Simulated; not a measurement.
# AlH3 (R-3c): H_Al, q = −2, part 2 of 2

One charge state (−2) of a antisite in AlH3 (R-3c), run in a cell of 64 host atoms with 1 Al taken out and 1 H put in.

Plane-wave PAW DFT, LDA and r2SCAN; relaxation and single points of a defect supercell at fixed charge in a uniform background.

So far. Step 2 (Relaxation, LDA): Among the atoms that came to bonding distance: H43–H58 0.81 Å (from 1.71).

### 3. Levels and charges at this geometry

Level of this step: plane-wave PAW DFT, LDA; single point of a charged defect supercell on the structure relaxed with LDA.

Defect states can disperse in a cell of this size, so the energy is taken again at a 2×2×2 shifted mesh, on the relaxed structure. This run also reports how far each state near the gap is spread.

The sampling is now a 2×2×2 shifted mesh.

The input, qm2.point/input.yaml:

```yaml
crystal:
  checkpoint: "../qm2.relax.run"
  host: checkpoint
total_charge: -2
basis:
  ecutwfc: 420
  xc_grid: 2
hamiltonian:
  xc: lda
kpoints:
  mp_grid: { grid: [2, 2, 2], shift: [0.5, 0.5, 0.5] }
scf:
  occupations: { method: fermi_dirac, width: 0.01 }
  max_iter: 60
output:
  forces: true
  eigenvalues: true
  charged_corrections:
    epsilon: [5.15, 5.15, 5.35]
    static_epsilon: [11.67, 11.67, 14.54]
    defect_position: [0.5, 0.5, 0.5]
  eigenstates: { localisation: true }
  populations: true
  band_densities: [{ bands: [v1, v1] }, { bands: [c1, c1] }]
  write_density: true
  write_potential: true
  volumetric_format: npy
  elf: true
checkpoint:
  write: "../qm2.point.run"
  compress: false
  write_wavefunctions: false
  write_every: 100000
```

Run with:

```sh
$ dft run input.yaml --threads 2 --pin off --max-ram 3768MiB --backend cpu --events-out ev --progress --plain --runs-dir out
```

Numbers of over 12 decimals in the logs are rounded to 6 here.

Log:

```text
[...]
crystal.checkpoint: the structure is that of <dir>, a `relax` run, at its step 21: its result, under lda at a charge of -2 e; 64 atoms read, 0 with a starting moment; no density is read with it (checkpoint.read); crystal.structure_sha256 for this input is
[...]
Crystal: 64 atoms, lattice volume = 497.759 Å³
Basis set: ecut = 420 eV, 9777 PW (Γ), exchange–correlation on 128×128×128 points (8 copies of the dense FFT grid, shifted against one another)
Bands: 112, of which v1, the nominal top of the filled ones, is band 48 counted from 1 (47 counted from 0)
Symmetry: 1 space group operations
[...]
k-points: 4 of 8 (time reversal used)
[...]
SCF iter   1: F=—  HF=-8450.481389 eV  |F-HF|=—  |Δ(HF+E_count)|=         —  Δρ=1.56e-2  dr2=9.32e-1  ethr=1.77e-3  ⟨swp⟩=6.2  Hψ=2228  notcnv=0  defer=134
[...]
SCF iter   7: F=-8450.114010 eV  HF=-8450.114010 eV  |F-HF|=1.03e-9  |Δ(HF+E_count)|=   6.07e-9  Δρ=7.12e-7  dr2=3.59e-9  ethr=1.04e-10  ⟨swp⟩=7.0  Hψ=1548  notcnv=0
SCF 1 converged in 7 iterations: F = -8450.114010 eV  dr2 = 3.59e-9
[...]
SCF converged after 7 iterations
Free energy (F): -8450.114010 eV
[...]
Internal energy: -8450.114010 eV  (E = F + TS)
E sigma→0 (E₀):  -8450.114010 eV
Fermi energy:    3.223737 eV
[...]
--- Forces (eV/Å), atoms counted from 1 ---
  atom   1  Al    -0.01904543    -0.01249061    -0.02836765
  atom   2  Al     0.00880896     0.02574747     0.00526986
  [... 6 atoms left out ...]
  atom   9  Al     0.00428760     0.01953798     0.04640927
  [... 3 atoms left out ...]
  atom  13  H     -0.08532953     0.05084117    -0.02044796
  [... 7 atoms left out ...]
  atom  21  H     -0.08839650     0.01457402    -0.02227270
  [... 1 atom left out ...]
  atom  23  H      0.11347577     0.00549359     0.11739039
  [... 4 atoms left out ...]
  atom  28  H      0.05833802     0.08153838    -0.09771219
  [... 9 atoms left out ...]
  atom  38  H     -0.07049432    -0.09326430     0.09487691
  [... 4 atoms left out ...]
  atom  43  H     -0.02775567    -0.05999729     0.02335232
  [... 4 atoms left out ...]
  atom  48  H      0.07283393    -0.01548125    -0.02229119
  [... 7 atoms left out ...]
  atom  56  H      0.05801638    -0.09715418    -0.12261255
  [... 1 atom left out ...]
  atom  58  H     -0.07946497     0.03131165     0.09782447
  [... 6 atoms left out ...]
  max |Σ_I F_I| component: 5.93e-6 eV/Å
[...]
F Makov-Payne    = n/a  (the rows are of the electrons' constant alone; dft place-levels tells what screens the charge)
[...]
--- Band table (eV) ---
[...]
[... further k-points left out ...]
--- Löwdin populations: 64 sites ---
  site symbol       q [e]
     0     Al      2.4227
     1     Al      2.4340
  [... 6 atoms left out ...]
     8     Al      2.4841
  [... 3 atoms left out ...]
    12      H      1.2287
  [... 7 atoms left out ...]
    20      H      1.1940
  [... 1 atom left out ...]
    22      H      1.2019
  [... 4 atoms left out ...]
    27      H      1.2256
  [... 9 atoms left out ...]
    37      H      1.2118
  [... 4 atoms left out ...]
    42      H      0.9750
  [... 4 atoms left out ...]
    47      H      1.1947
  [... 7 atoms left out ...]
    55      H      1.2076
  [... 1 atom left out ...]
    57      H      0.8818
  [... 6 atoms left out ...]
  spilling = 0.009364 (of n_electrons = 96.000000)
--- Band densities, each state counted as filled ---
  window                                       electrons  max residual (eV)  cut levels
  bands: [v1, v1]                               2.000000             1.9e-9           0
  bands: [c1, c1]                               2.000000             3.8e-4           0
```

Elapsed: 23 s, on 2 threads of Arm Neoverse V2, shared host; peak memory 0.87 GiB; 46 s of CPU time.

The column dr2 measures how far the density is from self-consistency, as an energy; F and HF (Harris–Foulkes) agree once it is small.

Under LDA at a 2×2×2 shifted mesh the largest force component on this structure is 0.12 eV/Å, so it isn't at rest in these settings.

States next to the filling edge at the first k-point, on the run's own zero (eigenstates.tsv). The participation number counts the atoms that a state is spread over, of 64; bands count from 0.

| spin | band | energy (eV) | occupation | participation | largest share on | share |
| --- | --- | --- | --- | --- | --- | --- |
| both | 42 | 0.899 | 2.00 | 25.9 | H7 | 0.07 |
| both | 43 | 0.983 | 2.00 | 30.8 | H27 | 0.10 |
| both | 44 | 1.409 | 2.00 | 13.1 | H13 | 0.22 |
| both | 45 | 1.580 | 2.00 | 14.3 | H38 | 0.19 |
| both | 46 | 1.667 | 2.00 | 9.2 | H23 | 0.29 |
| both | 47 | 1.762 | 2.00 | 11.8 | H56 | 0.19 |
| both | 48 | 4.426 | 0.00 | 43.4 | Al2 | 0.07 |
| both | 49 | 4.849 | 0.00 | 58.1 | H45 | 0.03 |
| both | 50 | 4.948 | 0.00 | 59.4 | Al26 | 0.03 |
| both | 51 | 5.112 | 0.00 | 51.1 | Al1 | 0.05 |
| both | 52 | 5.775 | 0.00 | 53.5 | Al41 | 0.04 |

Under LDA at the first k-point of a 2×2×2 shifted mesh, the highest filled state is spread over 12 of 64 atoms, and the lowest empty one, 2.66 eV above it, is spread over 43 of 64 atoms.

Valence electrons by atom (Löwdin), nearest atoms first, with the excess over far atoms of the same element, which can also hold differences between inequivalent host sites (the log counts sites from 0):

| atom | distance from the centre (Å) | electrons | excess |
| --- | --- | --- | --- |
| H58 | 1.34 | 0.882 | -0.320 |
| H43 | 1.65 | 0.975 | -0.226 |
| H13 | 1.75 | 1.229 | 0.027 |
| H28 | 1.81 | 1.226 | 0.024 |
| H38 | 1.83 | 1.212 | 0.010 |
| H56 | 1.85 | 1.208 | 0.006 |
| H23 | 1.87 | 1.202 | 0.000 |
| H21 | 3.00 | 1.194 | -0.007 |

Smooth density of the highest filled band in the ac plane at fractional y = 0.500, through the centre, with atoms of H and Al within 0.45 Å of it.

Ten steps, logarithmic in the rise over the least value, from '0' (0.00 Å⁻³) to '9' (0.12 Å⁻³), each cell a mean:
```
00121100011110012110012221
00111011110111111111011111
01110123432112222110001100
02321235665311333100000000
02443246787531344210011100
02343235799753234320022210
01233224689864213321013321
00112112467764211110001221
00001111134554210000001111
00000122101232210000111110
01110123320001100000122210
01221123432000000000123320
00221012332100000000023321
10111001232211100000012221
12211000112223432000011111
23321001100135665310122111
13442112221135788642233321
12453112354224799864345532
11233212356423579875345653
10012111245532356765334553
20001111234442124554323443
11111111223332111222101232
11221111222111110000001111
01222100122100111100012210
```
Columns run along a (9.2 Å), rows up along c (9.2 Å). Atoms in or near the plane, at fractional coordinates: H at (0.12, 0.29), H at (0.12, 0.79), Al at (0.00, 0.00), H at (0.38, 0.21), Al at (0.00, 0.50), H at (0.37, 0.72), H at (0.63, 0.28), H at (0.62, 0.79), Al at (0.50, 0.00), H at (0.87, 0.20), H at (0.87, 0.70).

Smooth density of the lowest empty band in the ac plane at fractional y = 0.500, through the centre, with atoms of H and Al within 0.45 Å of it.

Ten steps, logarithmic in the rise over the least value, from '0' (0.01 × 1e-2 Å⁻³) to '9' (2.09 × 1e-2 Å⁻³), each cell a mean:
```
78886322236777787423324787
89998532224789998632332478
89998643222579999751243246
68888754432357999763134433
46777655554324788764234444
45565555677532467655445544
45554334577642234444556654
34554322456642234433567764
42345432345542134443468887
75234432233443113444468998
76533333223344312444457887
67753222222334432244435776
67875321111234443224433577
78886421100123444212442256
78887532110013444321344325
46776532221013455431244433
45665433333102566543234554
55565433444311467754334555
55554333456421246665555554
34554323566642123455677764
42445433567764212235678886
64234433467776422223579988
77522332367776652222468987
77763233257766665223247887
```
Columns run along a (9.2 Å), rows up along c (9.2 Å). Atoms in or near the plane, at fractional coordinates: H at (0.12, 0.29), H at (0.12, 0.79), Al at (0.00, 0.00), H at (0.38, 0.21), Al at (0.00, 0.50), H at (0.37, 0.72), H at (0.63, 0.28), H at (0.62, 0.79), Al at (0.50, 0.00), H at (0.87, 0.20), H at (0.87, 0.70).

Valence density in the ac plane at fractional y = 0.500, through the centre, with atoms of H and Al within 0.45 Å of it. It is the smooth field of the valence electrons, not physical close to the nuclei.

Ten even steps from '0' (0.02 e/Å³) to '9' (0.87 e/Å³), each cell a mean:
```
00121100011100012110011210
11111100001111111110000111
23211000000012321100000001
24531001110012442100000000
14862001232101486200012100
02574101366210267410024420
00233100147410023310025841
10011100013310001110013552
10000000000110000000001343
11100000000000000000011122
11110000000000000000011110
01221000000000001100012210
00121100000000000100011210
11111100000000000000000111
23211000000000000000000001
24531000000000121000000000
14862001121001354100011100
02684101255200269410024420
00233100269520135520025741
10011100136631012221013653
10000000013431000110001343
21100000111222100000011122
11111000111001111000011110
01221100112100022100012210
```
Columns run along a (9.2 Å), rows up along c (9.2 Å). Atoms in or near the plane, at fractional coordinates: H at (0.12, 0.29), H at (0.12, 0.79), Al at (0.00, 0.00), H at (0.38, 0.21), Al at (0.00, 0.50), H at (0.37, 0.72), H at (0.63, 0.28), H at (0.62, 0.79), Al at (0.50, 0.00), H at (0.87, 0.20), H at (0.87, 0.70).

### 4. Single point, r2SCAN

r2SCAN on the same structure is run to see how far the result rests on the functional, though not on the errors that semilocal functionals share; the sampling changes too, to the zone centre alone, so differences hold both changes.

The sampling is now the zone centre alone.

The input, qm2.r2scan/input.yaml:

```yaml
crystal:
  checkpoint: "../qm2.relax.run"
  host: checkpoint
total_charge: -2
basis:
  ecutwfc: 500
  xc_grid: 2
hamiltonian:
  xc: r2scan
kpoints:
  mp_grid: { grid: [1, 1, 1] }
scf:
  occupations: { method: fermi_dirac, width: 0.01 }
  max_iter: 60
output:
  forces: true
  eigenvalues: true
  charged_corrections:
    epsilon: [5.15, 5.15, 5.35]
    static_epsilon: [11.67, 11.67, 14.54]
    defect_position: [0.5, 0.5, 0.5]
checkpoint:
  write: "../qm2.r2scan.run"
  compress: false
  write_wavefunctions: false
  write_every: 100000
```

Log:

```text
[...]
Crystal: 64 atoms, lattice volume = 497.759 Å³
Basis set: ecut = 500 eV, 12605 PW (Γ), exchange–correlation on 144×144×144 points (8 copies of the dense FFT grid, shifted against one another)
Bands: 112, of which v1, the nominal top of the filled ones, is band 48 counted from 1 (47 counted from 0)
Symmetry: 1 space group operations
[...]
k-points: 1
[...]
SCF iter   1: F=—  HF=-8879.403362 eV  |F-HF|=—  |Δ(HF+E_count)|=         —  Δρ=5.44e-3  dr2=3.11e-1  dr2_τ=2.76e-1  ethr=1.77e-3  ⟨swp⟩=6.0  Hψ=560  notcnv=0  defer=36
[...]
SCF iter   3: F=—  HF=-8879.552091 eV  |F-HF|=—  |Δ(HF+E_count)|=   2.13e-2  Δρ=1.60e-3  dr2=9.09e-3  dr2_τ=3.07e-4  ethr=1.33e-4  ⟨swp⟩=3.0  Hψ=115  notcnv=0
[...]
--- Forces (eV/Å), atoms counted from 1 ---
  atom   1  Al     0.00362051     0.00207012    -0.01115783
  atom   2  Al     0.00402948    -0.00425338     0.01061987
  [... 6 atoms left out ...]
  atom   9  Al    -0.00406790     0.06045785     0.06555104
  [... 3 atoms left out ...]
  atom  13  H     -0.15302712    -0.18486101    -0.16586842
  [... 7 atoms left out ...]
  atom  21  H     -0.18691038     0.02747507    -0.00151127
  [... 1 atom left out ...]
  atom  23  H     -0.07577974     0.25114581    -0.11559759
  [... 4 atoms left out ...]
  atom  28  H     -0.24878374     0.03225321     0.13567135
  [... 9 atoms left out ...]
  atom  38  H      0.24122733    -0.03043462    -0.13190549
  [... 4 atoms left out ...]
  atom  43  H     -0.14479370    -0.67943883    -0.64139116
  [... 4 atoms left out ...]
  atom  48  H      0.19649193    -0.00492053     0.04802983
  [... 7 atoms left out ...]
  atom  56  H      0.15790363     0.18787654     0.10783343
  [... 1 atom left out ...]
  atom  58  H      0.10982469     0.64754557     0.71659906
  [... 6 atoms left out ...]
  max |Σ_I F_I| component: 1.77e-5 eV/Å
[...]
--- Band table (eV) ---
[...]
[key lines of the parts left out:]
SCF converged after 7 iterations
Free energy (F): -8879.553489 eV
Fermi energy:    3.027587 eV
```

Wall time 7.7 s (2 threads); peak memory 0.76 GiB.

Under r2SCAN at the zone centre alone the largest force component on this structure is 0.72 eV/Å, so it isn't at rest in these settings. Filled and empty levels lie 2.91 eV apart, against 2.07 eV under LDA at the same k-points.

From the caveats of place-levels on the LDA run of this state at a 2×2×2 shifted mesh, each cut to its opening words:

- charge −2: how wide its charge is, is not read beside other atoms or cores, and a band state would take no correction
- charge −2: its alignment with the host at atomic sites is doubtful: the bonds of the host's hydrogens, which are not read, differ in the charged cell from the host's by [...]
- charge −2: its displacements don't fall off away from the defect: farther atoms stand 0.036 Å off the host's places

### 5. Outcome

```yaml
charge: −2
total_moment: none, the run has no spin polarisation
energy_gained_in_the_first_finished_relaxation_of_this_state_as_set_up: 2.68 eV, from the randomly displaced start
largest_displacement_from_the_ideal_sites_lda: 1.34 Å
neighbours_of_h58_lda: H 0.81, H 1.61, Al 2.12, H 2.14, H 2.20, H 2.22 Å
move_of_h58_off_its_site: 1.34 Å
highest_filled_state_at_the_first_k_point: spread over 12 of 64 atoms
lowest_empty_state_at_the_first_k_point: 2.66 eV above it, spread over 43 of 64 atoms
```

What this shows: At charge −2 the cell relaxes by 2.68 eV from its start (a figure that depends in part on that start) in its first finished relaxation; after the last one (LDA) atoms stand up to 1.34 Å from the ideal sites; at the first k-point the highest filled state is spread over 12 of 64 atoms and the lowest empty one lies 2.66 eV above it. place-levels (LDA) holds charge −2 at 0 μB, and puts (−1/−2) at 1.89 eV (with band filling) (no change of the lowest state) above the valence top, with a gap of 2.28 eV. The energy fell by 2.679 eV from the randomly displaced start; against the sites as typed, H58 ends farthest off, by 1.34 Å, once the mean shift is taken out. H58 ends 1.34 Å from where it was put, so the defect's name tells the start alone. Under LDA at a 2×2×2 shifted mesh the largest force component on this structure is 0.12 eV/Å, so it isn't at rest in these settings. Limits: the images are only 8.6 Å apart; LDA makes the gap too small and tends to spread out bound carriers; force components of up to 0.12 eV/Å remain in a run at the final settings.

[Logs are printed without paths, hosts, clocks, repeated set-up lines and the standing remarks that a program may print on its own settings, such as how far it seeks lower states.]

[Hosts, paths, dates, database ids (printed as entryN), source tags and the programs' standing remarks are cut or masked in the printed files.]

[A defect's name tells the site on which it was built; relaxed atoms can leave that site.]

[For some hosts the program warned that the k-mesh of the response run may be too coarse for force constants and the static dielectric constant; such warnings are not shown here.]
